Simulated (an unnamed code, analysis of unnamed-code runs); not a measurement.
# A defect in a sheet: V_Ca in monolayer CaHBr, part 2 of 2

Question: what does V_Ca cost in monolayer CaHBr, which spin state does it take, and where do its states lie against the vacuum level? Model: a cell of 54 host atoms with 1 Ca taken out, with vacuum above and below.

unnamed code; plane-wave PAW DFT, PBE and PBE0; supercells relaxed in a periodic cell with vacuum, the primitive cell and the final single points with the Coulomb interaction cut along the normal.

So far. Step 4 (Band edges against the vacuum level): The band edges were searched for over the zone, on the density of this mesh. The valence top lies 6.85 eV and the conduction bottom 2.63 eV below the vacuum level: a gap of 4.22 eV. Step 5 (Relaxing the neutral defect): With the common shift of the atoms taken out, the largest displacement is 1.51 Å, and the sheet with its defect is 0.16 Å thicker than the perfect one.

**6. Energies and states on the vacuum scale**

Single points with the cut-off give energies without the images along the normal, and levels against the vacuum; the images in the plane remain.

The cell differs from the one that the last finished run ended in (c 19.000 → 38.000 Å).

q0.point.pbe/input.yaml

```yaml
crystal:
  lattice:
    - [11.48911016, 0.0, 0.0]
    - [0.0, 11.48911016, 0.0]
    - [0.0, 0.0, 38.0]
  atoms:
    - { symbol: Ca, position: [0.0018429, -0.00117077, 0.53242643] }
    - { symbol: Ca, position: [0.17044659, 0.16796675, 0.4651811] }
[... 23 atom lines left out ...]
    - { symbol: H, position: [0.54892398, 0.44613066, 0.49929113] }
    - { symbol: H, position: [0.3205024, 0.4935728, 0.5056379] }
[... 1 atom line left out ...]
    - { symbol: Br, position: [0.33663458, 0.32670061, 0.43159667] }
[... 2 atom lines left out ...]
    - { symbol: H, position: [0.50707015, 0.68024046, 0.50565721] }
[... 12 atom lines left out ...]
    - { symbol: H, position: [0.58233305, 0.41338318, 0.48488405] }
[... 7 atom lines left out ...]
    - { symbol: Br, position: [0.67386217, 0.66382361, 0.43165976] }
  periodic: [true, true, false]
basis:
  ecutwfc: 420
  xc_grid: 2
hamiltonian:
  xc: pbe
kpoints:
  mp_grid: { grid: [2, 2, 1] }
scf:
  occupations: { method: fermi_dirac, width: 0.01 }
  max_iter: 100
output:
  forces: true
  eigenvalues: true
  eigenstates: { localisation: true }
  populations: true
  band_densities: [{ bands: [v1, v1] }, { bands: [c1, c1] }]
  write_density: true
  write_potential: true
  volumetric_format: npy
checkpoint:
  write: "../q0.point.pbe.run"
  compress: false
  write_wavefunctions: false
  write_every: 100000
```

Started as:

```console
$ dft run input.yaml --threads 4 --pin off --max-ram 10362MiB --backend cpu --events-out ev --progress --plain --runs-dir out
```

It took 86 s on 4 threads of Intel Xeon 6975P-C (Granite Rapids), shared host; peak memory 6.9 GiB.

With the cut-off the largest force on the relaxed structure is 0.018 eV/Å, so the structure stays at rest.

From eigenstates.tsv, first k-point; energies on the run's zero. The participation number counts the atoms that a state is spread over, of 53; bands count from 0.

```
spin  band  energy (eV)  occupation  participation  largest share on  share
both   151       -7.108        2.00           15.5              Br35   0.13
both   152       -7.057        2.00           26.3               H38   0.07
both   153       -7.042        2.00           10.6              Br35   0.24
both   154       -6.940        2.00            6.3              Br35   0.29
both   155       -6.802        2.00            8.1               H27   0.22
both   156       -6.742        2.00           10.9               H32   0.20
both   157       -3.174        0.00           12.0              Ca42   0.21
both   158       -2.630        0.00           28.3              Ca43   0.08
both   159       -2.470        0.00           19.3              Ca42   0.12
both   160       -2.386        0.00           12.7              Ca42   0.23
both   161       -2.287        0.00           26.7              Ca37   0.10
```

Under PBE at the first k-point of a 2×2×1 Γ-centred mesh, the highest filled state is spread over 11 of 53 atoms, and the lowest empty one, 3.57 eV above it, is spread over 12 of 53 atoms.

Valence electrons by atom (Löwdin), nearest atoms first, with the excess over far atoms of the same element, which can also hold differences between inequivalent host sites (the log counts sites from 0):

```
atom  distance from the centre (Å)  electrons  excess
 H26                          1.52      1.005  -0.675
 H45                          1.55      1.000  -0.680
 H27                          2.56      1.675  -0.004
 H32                          2.57      1.675  -0.004
Br29                          3.03      7.650   0.007
Br53                          3.04      7.650   0.006
Br35                          3.08      7.646   0.003
Br47                          3.20      7.634  -0.010
```

Smooth density of the highest filled band in the ca plane at fractional y = 0.500, through the centre, with atoms of Ca and H and Br within 0.45 Å of it.

Ten steps, logarithmic in the rise over the least value, from '0' (0.00 Å⁻³) to '9' (0.28 Å⁻³), each cell a mean:
```
00000000000000000000001234432100000000000000
00000000000000000000001122211100000000000000
00000000000000000000001111000000111100000000
00000000000000000000111000000001101110000000
00000000000000000000111000000001101100000000
00000000000000000000110000000001111000000000
00000000000000000000000000000000100000000000
00000000000000000000000000000000000000000000
00000000000000000000000000000000011000000000
00000000000000000000000000000001112110000000
00000000000000000000000000000012223211000000
00000000000000000000000000000013202321000000
00000000000000000000000001110012311211000000
00000000000000000000000112332111211100000000
00000000000000000000001235665321000000000000
00000000000000000000001357986431000000000000
00000000000000000000002368997521000000000000
00000000000000000000001356765310110000000000
00000000000000000000011233432101221010000000
00000000000000000000122111110013311221000000
00000000000000000001232100000012203331100000
00000000000000000000122111100001013321000000
00000000000000000000011122221000011110000000
00000000000000000000001235532100000000000000
```
Columns run along c (16.0 Å, from fractional 0.26 to 0.68 of the cell), rows up along a (11.5 Å). Atoms in or near the plane, at fractional coordinates: Ca at (0.47, 0.18), H at (0.50, 0.00), Br at (0.57, 0.16), H at (0.51, 0.32), Br at (0.57, 0.51), Ca at (0.46, 0.84), Br at (0.57, 0.83).

Smooth density of the lowest empty band in the ca plane at fractional y = 0.500, through the centre, with atoms of Ca and H and Br within 0.45 Å of it.

Values in units of 1e-2 Å⁻³, 13 rows by 16 columns, each cell a mean:
```
0.0 0.0 0.0 0.0 0.0 0.0 0.1 0.5 0.0 0.0 0.0 0.0 0.3 0.2 0.0 0.0
0.0 0.0 0.0 0.0 0.0 0.0 0.3 3.0 0.7 0.3 0.1 0.1 0.9 0.5 0.0 0.0
0.0 0.0 0.0 0.0 0.0 0.0 0.0 0.7 2.3 2.4 1.0 0.3 0.2 0.2 0.0 0.0
0.0 0.0 0.0 0.0 0.0 0.0 0.0 0.2 2.4 4.1 3.5 0.8 0.0 0.0 0.0 0.0
0.0 0.0 0.0 0.0 0.0 0.0 0.0 0.2 1.3 3.3 3.6 1.2 0.0 0.0 0.0 0.0
0.0 0.0 0.0 0.0 0.0 0.0 0.0 0.0 0.4 1.0 0.9 0.3 0.1 0.0 0.0 0.0
0.0 0.0 0.0 0.0 0.0 0.0 0.0 0.0 0.0 0.0 0.0 0.0 0.1 0.0 0.0 0.0
0.0 0.0 0.0 0.0 0.0 0.0 0.0 0.0 0.0 0.0 0.0 0.2 0.4 0.1 0.0 0.0
0.0 0.0 0.0 0.0 0.0 0.0 0.0 0.0 0.0 0.0 0.1 0.2 0.1 0.0 0.0 0.0
0.0 0.0 0.0 0.0 0.0 0.0 0.0 0.0 0.0 0.0 0.1 0.1 0.0 0.0 0.0 0.0
0.0 0.0 0.0 0.0 0.0 0.0 0.0 0.0 0.0 0.0 0.0 0.0 0.0 0.0 0.0 0.0
0.0 0.0 0.0 0.0 0.0 0.0 0.0 0.0 0.0 0.0 0.0 0.0 0.0 0.0 0.0 0.0
0.0 0.0 0.0 0.0 0.0 0.0 0.0 0.0 0.0 0.0 0.0 0.0 0.1 0.0 0.0 0.0
```
Columns run along c (16.0 Å, from fractional 0.26 to 0.68 of the cell), rows up along a (11.5 Å). Atoms in or near the plane, at fractional coordinates: Ca at (0.47, 0.18), H at (0.50, 0.00), Br at (0.57, 0.16), H at (0.51, 0.32), Br at (0.57, 0.51), Ca at (0.46, 0.84), Br at (0.57, 0.83).

Electrostatic potential energy in the ca plane at fractional y = 0.500, through the centre, with atoms of Ca and H and Br within 0.45 Å of it. With pseudopotentials it is smooth inside the atoms' cores, unlike the true potential.

Ten even steps from '0' (-57 eV) to '9' (0 eV), each cell a mean:
```
99999999999999999999989986699999999999999999
99999999999999999998777889999999888999999999
99999999999999999987411478999997323799999999
99999999999999999986100168999983000389999999
99999999999999999987300378999984000389999999
99999999999999999998766788999998434899999999
99999999999999999999988899999999989999999999
99999999999999999999999999999999999999999999
99999999999999999999999999999999999999999999
99999999999999999999999999999998878999999999
99999999999999999999999999999986102699999999
99999999999999999999999999999982000389999999
99999999999999999999999999999984000589999999
99999999999999999999999999999998656899999999
99999999999999999999999999999999999999999999
99999999999999999999999998579999999999999999
99999999999999999999999998369999999999999999
99999999999999999998876789999999988999999999
99999999999999999998520258999998533799999999
99999999999999999987400047999995000179999999
99999999999999999998521258999985000179999999
99999999999999999998876789999998523699999999
99999999999999999999998998899999989999999999
99999999999999999999999983389999999999999999
```
Columns run along c (16.0 Å, from fractional 0.26 to 0.68 of the cell; values clipped at the 3rd and 97th percentile), rows up along a (11.5 Å). Atoms in or near the plane, at fractional coordinates: Ca at (0.47, 0.18), H at (0.50, 0.00), Br at (0.57, 0.16), H at (0.51, 0.32), Br at (0.57, 0.51), Ca at (0.46, 0.84), Br at (0.57, 0.83).

Formation energy from total energies, with Ca (fcc) as references:

```
total moment (μB)  formation energy (eV)
                0                   3.92
```

Levels in the gap that spread over about a quarter of the atoms at most (wider ones, and those within about 0.1 eV of an edge, are left out):

```
spin  occupation  above the perfect sheet's valence top (eV)  atoms it spreads over
both        2.00                                        0.11                   10.9
both        0.00                                        3.68                   12.0
```

**7. The same structures under PBE0**

PBE0 on the structures relaxed with PBE shows how much of the energy belongs to the functional at a fixed structure; lattice and atoms are not at rest under it. Exact exchange opens the gap and binds carriers more tightly; the cell is sampled at its zone centre alone, to afford it.

q0.point.pbe0/input.yaml, as its differences from q0.point.pbe/input.yaml of step 6:

```diff
@@ -24,5 +24,5 @@
 hamiltonian:
-  xc: pbe
+  xc: pbe0
 kpoints:
-  mp_grid: { grid: [2, 2, 1] }
+  mp_grid: { grid: [1, 1, 1] }
 scf:
@@ -33,10 +33,4 @@
   eigenvalues: true
-  eigenstates: { localisation: true }
-  populations: true
-  band_densities: [{ bands: [v1, v1] }, { bands: [c1, c1] }]
-  write_density: true
-  write_potential: true
-  volumetric_format: npy
 checkpoint:
-  write: "../q0.point.pbe.run"
+  write: "../q0.point.pbe0.run"
   compress: false
```

The job ended after 3.3 min (4 threads; peak memory 7.1 GiB; 12 min of CPU time).

Formation energy from total energies, with Ca (fcc) as references:

```
total moment (μB)  formation energy (eV)
                0                   4.22
```

Against PBE the formation energy goes from 3.92 to 4.22 eV; the hybrid's k-points are coarser too.

**8. What came out**

```
valence top of the perfect sheet below vacuum                               : 6.85 eV
gap of the perfect sheet (PBE)                                              : 4.22 eV
largest displacement, common shift taken out                                : 1.51 Å
atoms nearest to the centre                                                 : H 1.52, H 1.55, H 2.56, H 2.57, Br 3.03, Br 3.04, Br 3.08 Å
formation energy, elements as references (PBE)                              : 3.92 eV
formation energy, elements as references (PBE0)                             : 4.22 eV
moment of the lowest state among those obtained                             : 0 μB
levels over 0.1 eV inside the gap, on about a quarter of the atoms or fewer : 2
```

Under PBE the neutral defect costs 3.92 eV against the perfect sheet and the elements' reference phases, without spin polarisation, the only state obtained. No energy on this scale was obtained at 2 μB, so a lower state may exist and the spin state is open. 2 localised Kohn–Sham levels lie inside the gap, counting those on about a quarter of the atoms or fewer and clear of the band edges; the highest filled one is 0.11 eV above the valence top; the lowest empty one is 0.54 eV below the conduction bottom. Across PBE and PBE0 the formation energy spans 0.30 eV on one structure. Not obtained: relaxation, charge 0 at 2 μB (not converged). Keep in mind: the images lie 11.5 Å apart in the plane; Kohn–Sham levels are not transition levels, and excitons, strong in sheets, are left out; a free-standing sheet, no substrate.

[Logs are printed without paths, hosts, clocks, repeated set-up lines and the standing remarks that a program may print on its own settings, such as how far it seeks lower states.]

[Hosts, paths, dates, database ids (printed as entryN), source tags and the programs' standing remarks are cut or masked in the printed files.]

[Maps of the electrostatic potential energy from the unnamed code leave out the sawtooth potential of an applied field or a dipole correction, so their vacuum need not be flat.]
